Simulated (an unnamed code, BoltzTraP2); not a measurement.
**Band extrema and thermoelectric coefficients of VO**

Aim: where do the bands of VO have their extrema, how heavy are electrons and holes, and what Seebeck coefficient follows?

Method: DFT PBEsol+U, scalar-relativistic, plane waves, PAW, in the unnamed code.

### 1. The structure

The structure is trigonal, space group R-3m (No. 166). The conventional cell has a = 3.197 Å, b = 3.197 Å, c = 7.181 Å, α = 90.00°, β = 90.00°, γ = 120.00°. Nearest to V lie 6 O at 2.20 Å. Nearest to O lie 6 V at 2.20 Å. Farther neighbours and most contacts between anions are not listed.

### 2. A first look on a coarse mesh

A cheap first run: it tells metal from semiconductor and sets the mesh and the occupations of what follows.

Input file input.yaml:

```yaml
crystal:
  lattice:
    - [1.598542, 0.922918, 4.787265]
    - [-1.598542, 0.922918, 4.787265]
    - [0.0, -1.845837, 4.787265]
  atoms:
    - { symbol: V, position: [0.5, 0.5, 0.5], spin: -2.0 }
    - { symbol: V, position: [1.0, 0.0, 0.0], spin: 2.0 }
    - { symbol: O, position: [0.250003, 0.250003, 0.250003] }
    - { symbol: O, position: [0.749997, 0.749997, 0.749997] }
kpoints:
  mp_grid: { grid: [6, 6, 6] }
hamiltonian:
  xc: pbesol
  hubbard: { sites: [{ species: V, l: d, u_eff: 3.25 }] }
scf:
  occupations: { method: gaussian, width: 0.1 }
  lower_state_search: "off"
output:
  forces: true
  stress: true
  eigenvalues: true
  populations: true
magnetization:
  spin_polarized: true
```

Command:

```sh
$ dft run input.yaml --threads 2 --pin off --max-ram 5120MiB --backend cpu --events-out ev --progress --plain --runs-dir out
```

Numbers of over 12 decimals in the logs are rounded to 6 here.

Output:

```text
basis.fft_grid_basis auto: the FFT boxes are laid along the combinations [[1, 0, -1], [0, 1, -1], [0, 0, 1]] of the cell's own vectors, 3.197, 3.197 and 5.131 Å long. The dense box has 24×24×36 points. Along the cell's own vectors, as sized, it would have 36×36×36, 2.25 times as many. Of the 12 symmetry operations that the crystal satisfies within crystal.symmetry.tolerance (time reversal apart; of a slab, those that [...]
V: projections on atomic orbitals take those of the free atom [Ne] 3s2 3p6 3d3 4s2, of charge +0.00 (hamiltonian.pseudopotentials.projection_atoms); the dataset's partial waves leave at most 5.8e-7 of an orbital's norm unspanned inside its sphere
O: projections on atomic orbitals take those of the free atom [He] 2s2 2p4, of charge +0.00 (hamiltonian.pseudopotentials.projection_atoms); the dataset's partial waves leave at most 1.9e-8 of an orbital's norm unspanned inside its sphere
Engine: dft, x86_64-unknown-linux-gnu
Pseudopotentials: kind: paw
Pseudopotential: V, paw, valence charge 13, recommended cutoff 420 eV (normal), V.paw
Pseudopotential: O, paw, valence charge 6, recommended cutoff 420 eV (normal), O.paw
Functional definition: PBEsol
  exchange = pbesol_x
  correlation = pbesol_c
Crystal: 4 atoms, lattice volume = 42.377 Å³
Basis set: ecut = 420 eV, 861 PW (Γ), FFT grids on a1−a3, a2−a3, a3, exchange–correlation on 48×48×72 points (8 copies of the dense FFT grid, shifted against one another)
Bands: 26, of which v1, the nominal top of the filled ones, is band 19 counted from 1 (18 counted from 0)
Symmetry: 12 space group operations
Space group: R-3m (ITA 166), of the structure as read, at distance tolerance 3.5e-5 Å
Magnetic group: BNS 166.97 (UNI 1327), of the structure as read, at distance tolerance 3.5e-5 Å
k-points: 32 of 216
Non-local potential: V, projectors of the file, l = 0: 3, l = 1: 2, l = 2: 3, l = 3: 1
Non-local potential: O, projectors of the file, l = 0: 2, l = 1: 2, l = 2: 1
PAW form: soft (Blöchl's): semilocal exchange-correlation on the pseudo side does not see the compensation charge
PAW frozen core: V, regenerated for the run's functional, and the local potential with it (the file was generated under x = pbe(κ = 0.804, μ = 0.219515), c = pbe(β = 0.066725))
PAW frozen core: O, regenerated for the run's functional, and the local potential with it (the file was generated under x = pbe(κ = 0.804, μ = 0.219515), c = pbe(β = 0.066725))
PAW one-centre angular grid: V, 590 points (default); XC on 64 Gauss nodes
PAW one-centre angular grid: O, 110 points (default); XC on 64 Gauss nodes
Initial density: superposition of atomic densities (chi_scale 0.1, normalization cell, long waves kept (reshape's long-wave potential 0.00 eV rms))
Starting moments: Σ|m| = 4 μB on 2 of 4 sites
Initial wavefunctions: pseudopotential atomic-orbital guess
Functional: x = pbesol(κ = 0.804, μ = 0.123457), c = pbesol(β = 0.046)
SCF iter   1: F=—  HF=-6888.813696 eV  |F-HF|=—  |Δ(HF+E_count)|=         —  Δρ=1.05e-1 (↑1.05e-1 ↓1.05e-1)  dr2=1.14e1  dr2_m=1.40e0  M=-0.000 μB ∫|m|=5.799 μB  β_m=1.00  ethr=3.10e-3  ⟨swp⟩=4.3  Hψ=5676  notcnv=0
preconditioner: auto → none  [insulator: Δε(μ)=0.327 eV  Ē_g=8.268 eV  σ=0.100 eV  W_gap=0.97  n_scr=16 (ndim 8)  ℏωp=26.8 eV  f_vac=0.000  D(μ)=0.03/eV (n_scr^D=0)  ε∞_Penn≈11.5]
SCF iter   2: F=—  HF=-6888.857947 eV  |F-HF|=—  |Δ(HF+E_count)|=   4.43e-2  Δρ=4.45e-2 (↑4.45e-2 ↓4.45e-2)  dr2=1.90e0  dr2_m=1.34e-1  M=-0.000 μB ∫|m|=5.493 μB  β_m=0.30  ethr=3.10e-3  ⟨swp⟩=3.0  Hψ=4022  notcnv=0  defer=116
SCF iter   3: F=—  HF=-6889.560911 eV  |F-HF|=—  |Δ(HF+E_count)|=   7.03e-1  Δρ=2.22e-2 (↑2.22e-2 ↓2.22e-2)  dr2=1.93e-1  dr2_m=3.73e-2  M=0.000 μB ∫|m|=5.643 μB  β_m=1.00  ethr=3.10e-3  ⟨swp⟩=2.1  Hψ=2914  notcnv=0  defer=122
SCF iter   4: F=—  HF=-6890.156899 eV  |F-HF|=—  |Δ(HF+E_count)|=   5.96e-1  Δρ=9.35e-3 (↑9.35e-3 ↓9.35e-3)  dr2=7.05e-2  dr2_m=1.72e-3  M=0.000 μB ∫|m|=5.690 μB  β_m=1.00  ethr=5.09e-4  ⟨swp⟩=2.0  Hψ=3208  notcnv=0  defer=120
SCF iter   5: F=—  HF=-6890.426620 eV  |F-HF|=—  |Δ(HF+E_count)|=   2.70e-1  Δρ=5.27e-3 (↑5.27e-3 ↓5.27e-3)  dr2=3.83e-2  dr2_m=5.64e-4  M=0.000 μB ∫|m|=5.667 μB  β_m=0.30  ethr=1.86e-4  ⟨swp⟩=2.2  Hψ=2584  notcnv=0  defer=120
SCF iter   6: F=—  HF=-6890.566443 eV  |F-HF|=—  |Δ(HF+E_count)|=   1.40e-1  Δρ=1.42e-3 (↑1.42e-3 ↓1.42e-3)  dr2=2.13e-3  dr2_m=3.37e-4  M=0.000 μB ∫|m|=5.679 μB  β_m=1.00  ethr=1.01e-4  ⟨swp⟩=2.0  Hψ=2356  notcnv=0  defer=120
SCF iter   7: F=—  HF=-6890.640994 eV  |F-HF|=—  |Δ(HF+E_count)|=   7.46e-2  Δρ=7.38e-4 (↑7.38e-4 ↓7.38e-4)  dr2=6.76e-4  dr2_m=5.87e-5  M=0.000 μB ∫|m|=5.680 μB  β_m=1.00  ethr=5.60e-6  ⟨swp⟩=2.4  Hψ=2880  notcnv=0  defer=120
SCF iter   8: F=—  HF=-6890.679931 eV  |F-HF|=—  |Δ(HF+E_count)|=   3.89e-2  Δρ=5.50e-4 (↑5.50e-4 ↓5.49e-4)  dr2=3.65e-4  dr2_m=1.97e-5  M=0.000 μB ∫|m|=5.681 μB  β_m=0.30  ethr=1.78e-6  ⟨swp⟩=2.0  Hψ=2756  notcnv=0  defer=120
Mixer restart at iter 8: flushing history
spin-set hold released at iteration 8 (site moments contracting): the magnetisation degrees of freedom join the quasi-Newton model from the next iteration; the mixer history was flushed
SCF iter   9: F=—  HF=-6890.700375 eV  |F-HF|=—  |Δ(HF+E_count)|=   2.04e-2  Δρ=3.81e-4 (↑3.81e-4 ↓3.81e-4)  dr2=6.74e-5  dr2_m=3.23e-5  M=0.000 μB ∫|m|=5.679 μB  β_m=0.65  ethr=9.60e-7  ⟨swp⟩=2.0  Hψ=2214  notcnv=0  defer=120
SCF iter  10: F=—  HF=-6890.724431 eV  |F-HF|=—  |Δ(HF+E_count)|=   2.41e-2  Δρ=2.57e-3 (↑2.57e-3 ↓2.57e-3)  dr2=9.24e-3  dr2_m=1.03e-4  M=0.000 μB ∫|m|=5.682 μB  β_m=0.47  ethr=1.77e-7  ⟨swp⟩=3.0  Hψ=3472  notcnv=0  defer=120
SCF iter  11: F=—  HF=-6890.722299 eV  |F-HF|=—  |Δ(HF+E_count)|=   2.13e-3  Δρ=2.45e-4 (↑2.45e-4 ↓2.45e-4)  dr2=1.99e-5  dr2_m=1.56e-5  M=0.000 μB ∫|m|=5.676 μB  β_m=0.53  ethr=1.77e-7  ⟨swp⟩=3.0  Hψ=3544  notcnv=0  defer=122
SCF iter  12: F=—  HF=-6890.722324 eV  |F-HF|=—  |Δ(HF+E_count)|=   2.45e-5  Δρ=1.30e-4 (↑1.30e-4 ↓1.30e-4)  dr2=2.13e-6  dr2_m=5.02e-6  M=0.000 μB ∫|m|=5.675 μB  β_m=0.76  ethr=5.23e-8  ⟨swp⟩=2.8  Hψ=2734  notcnv=0  defer=122
SCF iter  13: F=—  HF=-6890.722338 eV  |F-HF|=—  |Δ(HF+E_count)|=   1.43e-5  Δρ=3.55e-5 (↑3.54e-5 ↓3.55e-5)  dr2=3.50e-7  dr2_m=3.15e-7  M=0.000 μB ∫|m|=5.674 μB  β_m=0.88  ethr=5.61e-9  ⟨swp⟩=2.0  Hψ=2744  notcnv=0  defer=122
SCF iter  14: F=—  HF=-6890.722340 eV  |F-HF|=—  |Δ(HF+E_count)|=   1.39e-6  Δρ=1.62e-5 (↑1.60e-5 ↓1.62e-5)  dr2=1.36e-7  dr2_m=4.49e-8  M=0.000 μB ∫|m|=5.674 μB  β_m=0.94  ethr=2.63e-10  ⟨swp⟩=8.4  Hψ=7117  notcnv=0
SCF iter  15: F=-6890.722340 eV  HF=-6890.722340 eV  |F-HF|=1.06e-9  |Δ(HF+E_count)|=   1.96e-7  Δρ=3.30e-6 (↑3.30e-6 ↓2.05e-6)  dr2=3.58e-9  dr2_m=2.38e-9  M=0.000 μB ∫|m|=5.674 μB  ethr=2.63e-10  ⟨swp⟩=4.7  Hψ=5819  notcnv=0
SCF 1 converged in 15 iterations: F = -6890.722340 eV  dr2 = 3.58e-9
  greatest PAW one-centre occupation: 1.000 electrons in one spin orbital (limit 2), on the V atom at site 1 (counted from 0), in its partial waves of l = 1
SCF converged after 15 iterations
Magnetization: 0.0000 μB (19.0000 up, 19.0000 down)
Absolute magnetization: 5.6706 μB (∫|ρ↑−ρ↓|, with the PAW one-centre terms)
Spin contamination: 2.8083 ħ² per cell (⟨S²⟩ above its minimum at these occupations)
Per-site moments (μB) at R_I (Å): [(-2.245566, 0.907461), (2.245529, 0.907442), (5.988133845693537e-6, 0.907442), (5.988133845143624e-6, 0.907442)]
Free energy (F): -6890.722340 eV
Harris-Foulkes:  -6890.722340 eV  (|F-HF|=1.06e-9)
Internal energy: -6890.722340 eV  (E = F + TS)
E sigma→0 (E₀):  -6890.722340 eV
Fermi energy:    14.371732 eV
--- Per-component energies (eV) ---
  E_band       = -316.086851
  E_kinetic    = 1018.237538
  E_local      = -2454.405623  (includes V_loc(G=0)·N_el)
  E_nonlocal   = 21.668597
  E_hartree    = 1047.431037
  E_xc         = -401.089866
  E_vxc        = -511.952326  (∫ρ·V_xc dr)
  E_hubbard    = 2.214969  (on-site DFT+U / exact-exchange correction)
  E_vhub       = -7.342164  (the Hubbard potential's part of the band-sum identity)
  E_paw        = -2485.719611  (= ΣΔE_a)
  E_vpaw       = -477.159631  (= ΣTr[D̂ρ^β])
  E_aug_tail   = 0.005558  (compensation charges beyond the density's cutoff)
  E_ewald      = -3639.434874
  E_core_change = 0.369934  (= ΣΔE_core)
  E_smearing   = -0.000000  (= −TS)
  E_closure    = 0.000000  (closes the sum)
  Σ components = -6890.722340   (vs F -6890.722340, Δ=0.00e0)
--- Forces (eV/Å), atoms counted from 1 ---
  atom   1  V     -0.00000000     0.00000000     0.00000000
  atom   2  V     -0.00000000     0.00000000     0.00000000
  atom   3  O      0.00000000     0.00000000    -0.00050191
  atom   4  O     -0.00000000    -0.00000000     0.00050191
  max |Σ_I F_I| component: 2.12e-22 eV/Å
--- Stress (GPa, compression-positive) ---
       -8.452306       0.000000      -0.000000
        0.000000      -8.452306      -0.000000
       -0.000000      -0.000000      -6.425101
  P = ⅓ Tr σ = -7.7766 GPa (-77.766 kbar)
--- Band table (eV; the first three rows and the last of 64) ---
  k-point 0 ↑: bands = [... 15 lower, 10.8257, 12.1352, 12.1352, 12.7976, 15.4408, 16.2728, 16.2728, 18.1603, ... 3 higher]
  k-point 1 ↑: bands = [... 15 lower, 10.2758, 12.2530, 12.5473, 12.9842, 16.2178, 16.5027, 17.1942, 17.6215, ... 3 higher]
  k-point 2 ↑: bands = [... 15 lower, 9.4299, 12.1661, 13.0098, 13.2557, 16.8701, 16.9468, 17.0266, 18.0708, ... 3 higher]
  k-point 31 ↓: bands = [... 15 lower, 9.4792, 12.3244, 12.3244, 12.5000, 16.9307, 17.1569, 17.1569, 17.8080, ... 3 higher]
Occupation matrices written to <dir>
--- Löwdin populations: 4 sites ---
  site symbol       q [e]    m [muB]
     0      V     12.0119    -2.8670
     1      V     12.0119     2.8670
     2      O      6.8965     0.0000
     3      O      6.8965     0.0000
  spilling = 0.004819 (of n_electrons = 38.000000)
```

It took 1.4 s on 2 threads of AMD EPYC 9R45, shared host; peak memory 0.42 GiB; 2.8 s of CPU time.

Numbers from this step:

| Quantity | Value |
| --- | --- |
| free energy | -6890.7223 eV |
| absolute magnetization | 5.671 μB |
| site moments | -2.246, 2.246, 5.99e-6, 5.99e-6 μB |
| pressure | -7.777 GPa |
| energy per atom | -1722.6806 eV |
| volume per atom | 10.59 Å³ |
| gap by spin | 2.145, 2.145 eV |
| VBM k | 0, 0, -0.5 |
| CBM k | 0, 0, 0 |
| gap on the ground-state mesh | 2.145 eV |
| direct gap on the ground-state mesh | 2.643 eV |

Site moment by atom:

| atom | site moment (μB) |
| --- | --- |
| V1 | -2.25 |
| V2 | 2.25 |
| O3 | 0.00 |
| O4 | 0.00 |

The cell starts stretched (-7.8 GPa), and the mesh shows a gap of 2.14 eV.

(Continued in part 2 of 4.)

[Launcher and loader lines and one remark on files are left out of these logs.]

[Logs are printed without paths, hosts, clocks, repeated set-up lines and the standing remarks that a program may print on its own settings, such as how far it seeks lower states.]

[Hosts, paths, dates, database ids (printed as entryN), source tags and the programs' standing remarks are cut or masked in the printed files.]
